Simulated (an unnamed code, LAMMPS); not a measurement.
## Electronic structure of Zn2+ FSI- in sulfolane and diethyl carbonate at 350 K (184 atoms)

Aim: energy, forces, charges and density of states of Zn2+ FSI- in sulfolane and diethyl carbonate at 350 K (184 atoms) at a fixed geometry.

Method: Kohn-Sham DFT, PBE+D3(BJ), PAW (set soft_2), plane waves, in the unnamed code.

## Step 1: Set-up

The cell holds 184 atoms: 45 C, 33 O, 90 H, 9 S, 2 N, 4 F and 1 Zn. Cell: a = 12.822 Å, b = 12.822 Å, c = 12.822 Å, α = 90.0°, β = 90.0°, γ = 90.0°. 5 sulfolane, 5 diethyl carbonate, 1 Zn2+, 2 FSI- placed at random, at 1.27 g/cm³; overlaps pushed apart, then 10 ps at 550 K with divalent ions of Li, Roberts, Chakravorty and Merz (J. Chem. Theory Comput. 9, 2733 (2013)); MMFF94 bonds, angles, torsions, charges and radii (Halgren, J. Comput. Chem. 17, 490 (1996)) in harmonic and 12-6 forms; charges of ions scaled by 0.8. Snapshot after 30 ps at 350 K and fixed volume.

What the set-up can't give: The network of contacts between molecules at the start is that of the classical potential that made the cell, and needn't be the one that DFT or experiment would give. The density was typed from a rule of thumb and may lie off the real one at this temperature. The Brillouin zone is sampled at Γ only, in a cell whose shortest periodic width is 13 Å.

## Step 2: The classical run that made the cell

A classical potential makes the cell, at a small fraction of what the same run would cost in DFT.

This step: classical MD, divalent ions of Li, Roberts, Chakravorty and Merz (J. Chem. Theory Comput. 9, 2733 (2013)); MMFF94 bonds, angles, torsions, charges and radii (Halgren, J. Comput. Chem. 17, 490 (1996)) in harmonic and 12-6 forms; charges of ions scaled by 0.8 (LAMMPS 22 Jul 2025 - Update 4).

File in.lmp:

```
# Zn2+ FSI- in sulfolane and diethyl carbonate
units real
atom_style full
boundary p p p
bond_style harmonic
angle_style harmonic
dihedral_style opls
improper_style harmonic
special_bonds lj 0 0 0.5 coul 0 0 0.75
read_data data.lmp
neigh_modify delay 0 every 1 check yes one 4000
comm_modify cutoff 12.0
timestep 0.5
thermo_style custom step time temp pe press density
thermo_modify norm yes
# push overlapping molecules apart
pair_style soft 2.6
pair_coeff * * 0.0
variable a equal ramp(1,60)
fix ad all adapt 1 pair soft a * * v_a
velocity all create 550 773786 mom yes dist gaussian
fix lim all nve/limit 0.03
fix lan all langevin 550 550 50 773787 zero yes
thermo 1000
run 3000 post no
unfix ad
pair_style lj/cut/coul/long 9.0
pair_modify mix arithmetic tail yes
pair_coeff 1 1 0.0678 3.3680   # C
pair_coeff 2 2 0.0763 3.0430   # O
pair_coeff 3 3 0.0678 3.4070   # C
pair_coeff 4 4 0.0763 2.9870   # O
pair_coeff 5 5 0.0216 2.5400   # H
pair_coeff 6 6 0.0763 3.0960   # O
# [... 22 lines left out ...]
compute msd all msd com yes
thermo 7500
fix md all nvt temp 350 350 100
run 30000 post no
print "== T350: mean square displacement over the hold $(c_msd[4]:%.2f) A^2"
unfix md
uncompute msd
write_dump all custom T350.dump id type xs ys zs modify sort id
```

Run with:

```sh
> lmp -in in.lmp -log none -nocite
```

Numbers of over 12 decimals in the logs are rounded to 6 here.

The log of the run:

```text
LAMMPS (22 Jul 2025 - Update 4)
Reading data file ...
  orthogonal box = (0 0 0) to (12.82153 12.82153 12.82153)
  184 atoms
  orthogonal box = (0 0 0) to (12.82153 12.82153 12.82153)
  176 bonds
  321 angles
  357 dihedrals
  5 impropers
   Step          Time           Temp          PotEng         Press         Density
         0   0              550            0.35935308    -750.68824      1.2739986
      1000   500            502.48259      1.8043429      25922.052      1.2739986
      2000   1000           474.16335      1.6293712      17765.354      1.2739986
      3000   1500           506.42048      1.5839333      13821.635      1.2739986
PPPM initialization ...
  G vector (1/distance) = 0.3008464
  grid = 8 8 8
  estimated relative force accuracy = 2.5685247e-05
   Step          Time           Temp          PotEng         Press         Density
      3000   1500           506.42048     -1.1667894     -6036.665       1.2739986
      3100   1550           506.42048     -3.4238307      6263.6036      1.2739986
      3200   1600           506.42048     -3.5615475      7161.9477      1.2739986
      3300   1650           506.42048     -3.7548383      8081.6347      1.2739986
[... 2 lines left out ...]
  Energy initial, next-to-last, final =
     -1.16678935680041   -3.7539811061735  -3.75483833744063
  Force two-norm initial, final = 639.95672 21.251801
  Iterations, force evaluations = 300 589
   Step          Time           Temp          PotEng         Press         Density
         0   0              550           -3.7548383      8597.197       1.2739986
      1000   500            501.15117     -2.4055687      4544.1872      1.2739986
      2000   1000           485.78055     -2.4724703      5612.3533      1.2739986
   Step          Time           Temp          PotEng         Press         Density
      2000   1000           485.78055     -2.4724703      5612.3533      1.2739986
[... 5 lines left out ...]
   Step          Time           Temp          PotEng         Press         Density
[... 4 lines left out ...]
   Step          Time           Temp          PotEng         Press         Density
[... 2 lines left out ...]
     30000   29000          337.36507     -3.1672739      9574.5681      1.2739986
     37500   36500          374.94913     -3.1176624      5060.46        1.2739986
     45000   44000          335.4307      -3.2732259      6715.4985      1.2739986
     47000   46000          364.10556     -3.137918       2131.1062      1.2739986
== T350: mean square displacement over the hold 11.99 A^2
```

The input also reads data.lmp (atoms, bonds and types; not printed here).

## Step 3: Plane-wave single point

One self-consistent run at the given positions yields energy and forces.

File input.yaml:

```yaml
crystal:
  lattice:
    - [12.82153, 0.0, 0.0]
    - [0.0, 12.82153, 0.0]
    - [0.0, 0.0, 12.82153]
  atoms:
    - { symbol: C, position: [0.68226, 0.12836, 0.92887] }
    - { symbol: C, position: [0.79233, 0.14601, 0.96354] }
    - { symbol: O, position: [0.79424, 0.19755, 0.06143] }
    - { symbol: C, position: [0.81466, 0.14594, 0.15119] }
    - { symbol: O, position: [0.84779, 0.05718, 0.1532] }
    - { symbol: O, position: [0.81958, 0.21251, 0.22976] }
    - { symbol: C, position: [0.85821, 0.16499, 0.32588] }
    - { symbol: C, position: [0.84907, 0.24654, 0.4133] }
    - { symbol: H, position: [0.68359, 0.09936, 0.84938] }
    - { symbol: H, position: [0.64055, 0.20446, 0.92856] }
    - { symbol: H, position: [0.63912, 0.07688, 0.97536] }
    - { symbol: H, position: [0.83319, 0.20235, 0.91214] }
    - { symbol: H, position: [0.83405, 0.06895, 0.96124] }
    - { symbol: H, position: [0.81972, 0.09119, 0.34262] }
    - { symbol: H, position: [0.94087, 0.14074, 0.31676] }
    - { symbol: H, position: [0.89395, 0.31648, 0.39338] }
    - { symbol: H, position: [0.87932, 0.2217, 0.48913] }
    - { symbol: H, position: [0.77375, 0.27283, 0.42662] }
    - { symbol: C, position: [0.55912, 0.3905, 0.20704] }
    - { symbol: C, position: [0.53015, 0.50031, 0.17759] }
    - { symbol: O, position: [0.4545, 0.49822, 0.09616] }
    - { symbol: C, position: [0.40967, 0.59301, 0.0861] }
    - { symbol: O, position: [0.42391, 0.66759, 0.14234] }
    - { symbol: O, position: [0.35792, 0.59696, 0.99388] }
    - { symbol: C, position: [0.33788, 0.70269, 0.96307] }
    - { symbol: C, position: [0.28686, 0.69202, 0.86162] }
    - { symbol: H, position: [0.57655, 0.33995, 0.13649] }
    - { symbol: H, position: [0.4908, 0.34881, 0.24991] }
    - { symbol: H, position: [0.62016, 0.3858, 0.26286] }
    - { symbol: H, position: [0.60015, 0.54062, 0.15646] }
    - { symbol: H, position: [0.4999, 0.54164, 0.24944] }
    - { symbol: H, position: [0.28252, 0.7425, 0.01424] }
    [... 146 atom lines left out ...]
    - { symbol: F, position: [0.49681, 0.05196, 0.38683] }
    - { symbol: S, position: [0.36936, 0.12474, 0.12952] }
    - { symbol: O, position: [0.43209, 0.19449, 0.0733] }
    - { symbol: O, position: [0.34405, 0.02757, 0.07772] }
    - { symbol: F, position: [0.25947, 0.17833, 0.12668] }
    - { symbol: Zn, position: [0.43919, 0.79977, 0.20518] }
kpoints:
  mp_grid: { grid: [1, 1, 1] }
hamiltonian:
  xc: pbe
  dispersion: d3bj
scf:
  occupations: { method: fixed }
output:
  forces: true
  stress: true
  populations: true
  dos:
    method: { smearing: { sigma: 0.08 } }
    de: 0.1
    projected: { site_lists: { C: [C], F: [F], H: [H], "N": ["N"], O: [O] } }
  eigenvalues: true
  write_density: true
  write_potential: true
  volumetric_format: npy
```

Run with:

```sh
> dft run input.yaml --threads 8 --pin off --max-ram 15872MiB --backend cpu --events-out ev --progress --plain --runs-dir out
```

The log of the run:

```text
Engine: dft, aarch64-unknown-linux-gnu
Pseudopotentials: kind: paw
Pseudopotential: C, paw, valence charge 4, recommended cutoff 420 eV (normal), C.paw
Pseudopotential: O, paw, valence charge 6, recommended cutoff 420 eV (normal), O.paw
Pseudopotential: H, paw, valence charge 1, recommended cutoff 420 eV (normal), H.paw
Pseudopotential: S, paw, valence charge 6, recommended cutoff 420 eV (normal), S.paw
Pseudopotential: N, paw, valence charge 5, recommended cutoff 420 eV (normal), N.paw
Pseudopotential: F, paw, valence charge 7, recommended cutoff 420 eV (normal), F.paw
Pseudopotential: Zn, paw, valence charge 12, recommended cutoff 420 eV (normal), Zn.paw
Functional definition: PBE
  parameter kappa = 0.804
  parameter beta = 0.066725
  exchange = pbe_x(kappa = kappa, mu = beta*pi^2/3)
  correlation = pbe_c(beta = beta)
Crystal: 184 atoms, lattice volume = 2107.752 Å³
Basis set: ecut = 420 eV, 41347 PW (Γ), exchange–correlation on 180×180×180 points (8 copies of the dense FFT grid, shifted against one another)
Bands: 470, of which v1, the nominal top of the filled ones, is band 286 counted from 1 (285 counted from 0)
Symmetry: 1 space group operations
Space group: P1 (ITA 1), of the structure as read, at distance tolerance 1.3e-4 Å
k-points: 1
Non-local potential: C, projectors of the file, l = 0: 2, l = 1: 2, l = 2: 1
Non-local potential: O, projectors of the file, l = 0: 2, l = 1: 2, l = 2: 1
Non-local potential: H, projectors of the file, l = 0: 2, l = 1: 1
Non-local potential: S, projectors of the file, l = 0: 2, l = 1: 2, l = 2: 2
Non-local potential: N, projectors of the file, l = 0: 2, l = 1: 2, l = 2: 1
Non-local potential: F, projectors of the file, l = 0: 2, l = 1: 2, l = 2: 1
Non-local potential: Zn, projectors of the file, l = 0: 2, l = 1: 2, l = 2: 3, l = 3: 1
PAW form: soft (Blöchl's): semilocal exchange-correlation on the pseudo side does not see the compensation charge
PAW one-centre angular grid: C, 110 points (default); XC on 64 Gauss nodes
PAW one-centre angular grid: O, 110 points (default); XC on 64 Gauss nodes
PAW one-centre angular grid: H, 110 points (default); XC on 64 Gauss nodes
PAW one-centre angular grid: S, 110 points (default); XC on 64 Gauss nodes
PAW one-centre angular grid: N, 110 points (default); XC on 64 Gauss nodes
PAW one-centre angular grid: F, 110 points (default); XC on 64 Gauss nodes
PAW one-centre angular grid: Zn, 590 points (default); XC on 64 Gauss nodes
Initial density: superposition of atomic densities (neutral atoms: chi_scale 0, normalization atom), corrected by the library's trained network
Initial wavefunctions: pseudopotential atomic-orbital guess
Functional: x = pbe(κ = 0.804, μ = 0.219515), c = pbe(β = 0.066725)
SCF iter   1: F=—  HF=-46878.753123 eV  |F-HF|=—  |Δ(HF+E_count)|=         —  Δρ=5.88e-3  dr2=1.12e0  ethr=1.77e-3  ⟨swp⟩=4.0  Hψ=1791  notcnv=0  defer=181
preconditioner: auto → Resta (q_TF=auto, 2.195 Å⁻¹)  ε∞=2.5  [insulator: Δε(μ)=4.282 eV  Ē_g=15.717 eV  n_scr=388 (ndim 8)  ℏωp=19.0 eV  f_vac=0.285  ε∞_Penn≈2.5]
SCF iter   2: F=—  HF=-46878.433076 eV  |F-HF|=—  |Δ(HF+E_count)|=   3.20e-1  Δρ=3.20e-3  dr2=2.44e-1  ethr=1.96e-4  ⟨swp⟩=2.0  Hψ=801  notcnv=0  defer=182
SCF iter   3: F=—  HF=-46878.402597 eV  |F-HF|=—  |Δ(HF+E_count)|=   3.05e-2  Δρ=1.48e-3  dr2=8.05e-2  ethr=4.26e-5  ⟨swp⟩=3.0  Hψ=568  notcnv=0  defer=182
SCF iter   4: F=—  HF=-46878.385170 eV  |F-HF|=—  |Δ(HF+E_count)|=   1.74e-2  Δρ=5.73e-4  dr2=1.01e-2  ethr=1.41e-5  ⟨swp⟩=3.0  Hψ=554  notcnv=0  defer=182
SCF iter   5: F=—  HF=-46878.383182 eV  |F-HF|=—  |Δ(HF+E_count)|=   1.99e-3  Δρ=4.05e-4  dr2=3.44e-3  ethr=1.76e-6  ⟨swp⟩=2.0  Hψ=819  notcnv=0  defer=182
SCF iter   6: F=—  HF=-46878.382440 eV  |F-HF|=—  |Δ(HF+E_count)|=   7.42e-4  Δρ=1.27e-4  dr2=3.43e-4  ethr=6.02e-7  ⟨swp⟩=2.0  Hψ=568  notcnv=0  defer=182
SCF iter   7: F=—  HF=-46878.382391 eV  |F-HF|=—  |Δ(HF+E_count)|=   4.89e-5  Δρ=3.59e-5  dr2=2.89e-5  ethr=5.99e-8  ⟨swp⟩=2.0  Hψ=565  notcnv=0  defer=182
SCF iter   8: F=—  HF=-46878.382884 eV  |F-HF|=—  |Δ(HF+E_count)|=   4.93e-4  Δρ=1.85e-5  dr2=6.41e-6  ethr=5.05e-9  ⟨swp⟩=2.0  Hψ=576  notcnv=0  defer=180
SCF iter   9: F=—  HF=-46878.382884 eV  |F-HF|=—  |Δ(HF+E_count)|=   3.97e-7  Δρ=6.70e-6  dr2=9.02e-7  ethr=1.12e-9  ⟨swp⟩=2.0  Hψ=572  notcnv=0  defer=181
SCF iter  10: F=—  HF=-46878.382884 eV  |F-HF|=—  |Δ(HF+E_count)|=   8.98e-9  Δρ=2.70e-6  dr2=1.56e-7  ethr=1.58e-10  ⟨swp⟩=2.0  Hψ=570  notcnv=0  defer=181
SCF iter  11: F=-46878.382884 eV  HF=-46878.382884 eV  |F-HF|=1.34e-8  |Δ(HF+E_count)|=   8.21e-9  Δρ=1.13e-6  dr2=2.76e-8  ethr=1.75e-11  ⟨swp⟩=22.0  Hψ=4554  notcnv=0
SCF 1 converged in 11 iterations: F = -46878.382884 eV  dr2 = 2.76e-8
  greatest PAW one-centre occupation: 0.992 electrons in one spin orbital (limit 2), on the Zn atom at site 183 (counted from 0), in its partial waves of l = 2
WARN: The input density's exchange-correlation potential varies sharply where the density is thin. Do not read a vacuum level from v_tot or v_xc, or from such a field of the output density. On a cell that repeats whose density bears no net charge and no dipole along the vacuum's axis use v_es (v_loc + v_h of the components); [...]
SCF converged after 11 iterations
Free energy (F): -46878.382884 eV
Harris-Foulkes:  -46878.382884 eV  (|F-HF|=1.34e-8)
Internal energy: -46878.382884 eV  (E = F + TS)
E sigma→0 (E₀):  -46878.382884 eV
Fermi energy:    -0.778221 eV
--- Per-component energies (eV) ---
  E_band       = -4708.352756
  E_kinetic    = 13468.239202
  E_local      = -56205.562456  (includes V_loc(G=0)·N_el)
  E_nonlocal   = 4212.970186
  E_hartree    = 22194.694682
  E_xc         = -6867.697046
  E_vxc        = -8243.062471  (∫ρ·V_xc dr)
  E_paw        = -18051.834629  (= ΣΔE_a)
  E_vpaw       = -2330.290121  (= ΣTr[D̂ρ^β])
  E_aug_tail   = -0.034454  (compensation charges beyond the density's cutoff)
  E_ewald      = -5618.919844
  E_disp       = -10.238524  (pairwise vdW)
  E_smearing   = -0.000000  (= −TS)
  E_closure    = -0.000000  (closes the sum)
  Σ components = -46878.382884   (vs F -46878.382884, Δ=0.00e0)
--- Forces (eV/Å), atoms counted from 1 ---
  atom   1  C      0.09627394     1.99641497    -0.97717292
  atom   2  C      0.62313934    -0.81105680    -0.66458223
  atom   3  O     -0.46905113     0.79827237     1.37256802
  atom   4  C      1.84025452    -0.54097469    -1.85677230
  atom   5  O     -0.43116407    -0.63844865     0.28016932
  atom   6  O     -0.40038672     0.31913945     1.13427624
  atom   7  C      0.66862131     0.49040137     0.69207830
  atom   8  C      1.89120777    -0.37629843    -0.78038367
  atom   9  H     -0.08035168    -0.17651403    -0.43787989
  atom  10  H      0.08737759    -0.45986223    -0.09595463
  atom  11  H     -0.68918122    -1.10855232     1.12502652
  atom  12  H     -0.20892292    -0.35520977    -0.00471740
  atom  13  H     -0.02080193     0.77217009     0.52364532
  atom  14  H     -0.66402553    -0.01229306    -0.06326130
[...]
atom 183  F     -1.38368540     1.06111650     0.73095582
  atom 184  Zn     0.23531031     0.13798405    -0.21930179
  max |Σ_I F_I| component: 4.34e-5 eV/Å
--- Stress (GPa, compression-positive) ---
        2.867881       0.385361       0.438432
        0.385360       2.608054       0.077248
        0.438432       0.077248       2.837512
  P = ⅓ Tr σ = 2.7711 GPa (27.711 kbar)
--- Band table (eV) ---
  k-point 0: bands = ["-27.0103", "-26.7823", "-26.2486", "-26.0203", [... 454 levels ...], "10.8855", "10.9052", "10.9402", "10.9940", "11.0101", "11.0726", "11.1041", "11.1242", "11.1481", "11.1806", "11.2090", "11.2643"]
--- Löwdin populations: 184 sites ---
  site symbol       q [e]
     0      C      4.4550
     1      C      4.0380
     2      O      6.2794
[...]
183     Zn     10.4160
  spilling = 0.016414 (of n_electrons = 572.000000)
```

Wall time 21 s (8 threads of Arm Neoverse V2, shared host); peak memory 3.1 GiB.

The program notes that the exchange-correlation potential is rough where the density is thin.

Numbers from this run:

```yaml
free_energy: -46878.3829 eV
free_energy_per_atom: -254.7738 eV/atom
scf_cycles: 11
pressure: 2.771 GPa
r_m_s_force_component: 1.03 eV/Å
longest_force: 5.132 eV/Å
fermi_energy: -0.7782 eV
spacing_of_highest_filled_and_lowest_empty_level: 4.575 eV
spilling_of_the_projection: 0.01641
```

Neighbours are counted within 1.34 Å (H-C), 1.85 Å (C-C), 1.73 Å (C-O), 2.21 Å (C-S), 1.93 Å (O-S), 2.48 Å (O-Zn), 1.98 Å (S-F), 2.02 Å (S-N).

Length of the force by element and coordination:

```csv
element,coordination,atoms,mean length of the force (eV/Å),spread,least,most
C,all,45,2.17,0.780,0.841,3.93
C,3,5,2.50,0.741,1.54,3.75
C,4,40,2.13,0.776,0.841,3.93
F,all,4,1.30,0.441,0.797,1.89
H,all,90,1.06,0.614,0.233,2.75
N,all,2,2.04,1.16,0.881,3.21
O,all,33,1.51,0.824,0.485,3.96
O,1,17,1.35,0.852,0.600,3.15
O,2,16,1.68,0.755,0.485,3.96
S,all,9,3.01,1.12,1.29,5.13
Zn,all,1,0.35,0,0.35,0.35
```

Löwdin charges by element and coordination (they lack the spilled electrons, 0.051 e an atom on average):

```csv
element,coordination,atoms,mean charge (e),spread,least,most
C,all,45,-0.199,0.358,-0.503,0.741
C,3,5,0.709,0.0207,0.682,0.741
C,4,40,-0.312,0.169,-0.503,-0.038
F,all,4,-0.390,0.0198,-0.421,-0.366
H,all,90,0.202,0.0199,0.160,0.252
N,all,2,-0.818,0.0265,-0.845,-0.791
O,all,33,-0.561,0.224,-0.816,-0.236
O,1,17,-0.668,0.136,-0.769,-0.395
O,2,16,-0.447,0.242,-0.816,-0.236
S,all,9,2.25,0.168,2.05,2.48
Zn,all,1,1.58,0,1.58,1.58
```

Density of states as counts of states in windows of 1 eV (from the Fermi level), total and the larger projections:

```csv
from (eV),to (eV),total,O p,C p,H s,C s,F p
-18,-17,0.2,0.0,0.0,0.0,0.0,0.0
-17,-16,0.0,0.0,0.0,0.0,0.0,0.0
-16,-15,8.1,0.0,0.9,1.1,4.2,0.0
-15,-14,2.0,0.0,0.2,0.3,1.1,0.0
-14,-13,11.7,2.1,1.0,2.2,6.0,0.0
-13,-12,22.9,1.0,2.1,4.4,10.5,0.4
-12,-11,9.3,0.2,1.6,1.2,2.9,0.1
-11,-10,12.0,2.7,1.8,2.1,3.4,0.7
-10,-9,14.8,2.2,2.6,3.1,3.7,1.0
-9,-8,26.5,4.4,6.1,4.6,4.6,1.2
-8,-7,28.2,8.0,8.1,3.4,1.9,1.5
-7,-6,33.0,9.4,11.4,3.2,0.3,1.8
-6,-5,51.6,14.3,17.0,6.5,0.7,4.7
-5,-4,57.1,14.8,18.3,6.3,0.5,7.1
-4,-3,53.1,13.2,23.6,9.9,0.3,0.9
-3,-2,66.9,21.1,26.8,12.7,0.3,1.0
-2,-1,61.6,36.2,11.6,8.3,0.2,1.0
-1,0,34.4,25.5,4.6,1.9,0.2,0.2
0,1,0.8,0.5,0.0,0.0,0.0,0.0
1,4,0.0,0.0,0.0,0.0,0.0,0.0
4,5,5.6,1.3,1.4,0.5,0.3,0.3
```

The curve was stored every 0.100 eV, coarse against its broadening of 0.08 eV, so these counts are rough.

With fixed occupations the program's Fermi level is the highest filled level; weight inside the gap is the broadening of levels at its edges.

Between -26 and -18 eV lie 74 more states.

Not all projections were asked for or kept, so they needn't add up to the total.

The levels nearest the highest filled one (over half full), pooled over k-points and spins:

```csv
level less the highest filled one (eV),occupation
-0.562,2
-0.514,2
-0.443,2
-0.417,2
-0.180,2
0,2
4.58,0
4.73,0
4.97,0
5.14,0
5.24,0
5.37,0
```

Valence density in the ab plane at fractional z = 0.249, with atoms of H and S and C and O and F and N within 0.2 Å of it. It is the smooth field of the valence electrons, not physical close to the nuclei.

Ten steps, logarithmic in the rise over the least value, from '0' (0.00 × 1e0 e/Å³) to '9' (8.27 × 1e0 e/Å³), each cell a mean:
```
001123444421013588742100023321000000
222234555532113689742001258862000123
554335545554322466531112479973101345
665445555666433443224544457642001356
655444333455434675347886544332101356
433343211122223554347886434553211355
111233200000012221123543224554210122
000011000000001110000110012332100000
000000000000000000000000000110000011
111122221000000012211000000000000122
221357753100000025542100000000001233
422369984200000024543100000000001245
421257763100000012333211000000001245
100122321000000012344443100000000112
000000000000000024556664200000000000
000000000000000135654443100000000000
000000000000000013322110000011110000
000000000000000000000000001246531000
000000000000011100000000001478863100
000000000001344421112210001367753210
000000000013578653356642000133432210
000000000013678765678863100011221100
000110000012355654567752100001111000
001111122211123466554321000000110000
```
Columns run along a (12.8 Å), rows up along b (12.8 Å). Atoms in or near the plane, at fractional coordinates: H at (0.49, 0.35), H at (0.62, 0.39), H at (0.50, 0.54), S at (0.21, 0.90), C at (0.01, 0.84), O at (0.17, 0.51), H at (0.97, 0.48), O at (0.60, 0.78), F at (0.74, 0.90), N at (0.39, 0.12), S at (0.48, 0.05), O at (0.47, 0.94).

(Continued in part 2 of 2.)

[Logs are printed without paths, hosts, clocks, repeated set-up lines and the standing remarks that a program may print on its own settings, such as how far it seeks lower states.]

[Hosts, paths, dates, database ids (printed as entryN), source tags and the programs' standing remarks are cut or masked in the printed files.]

[The MMFF94 radii named for the starting cell were scaled by 0.96; in molecules described by MMFF94, hydrogen bound to N, O or S took a small fixed 12-6 site in their place.]
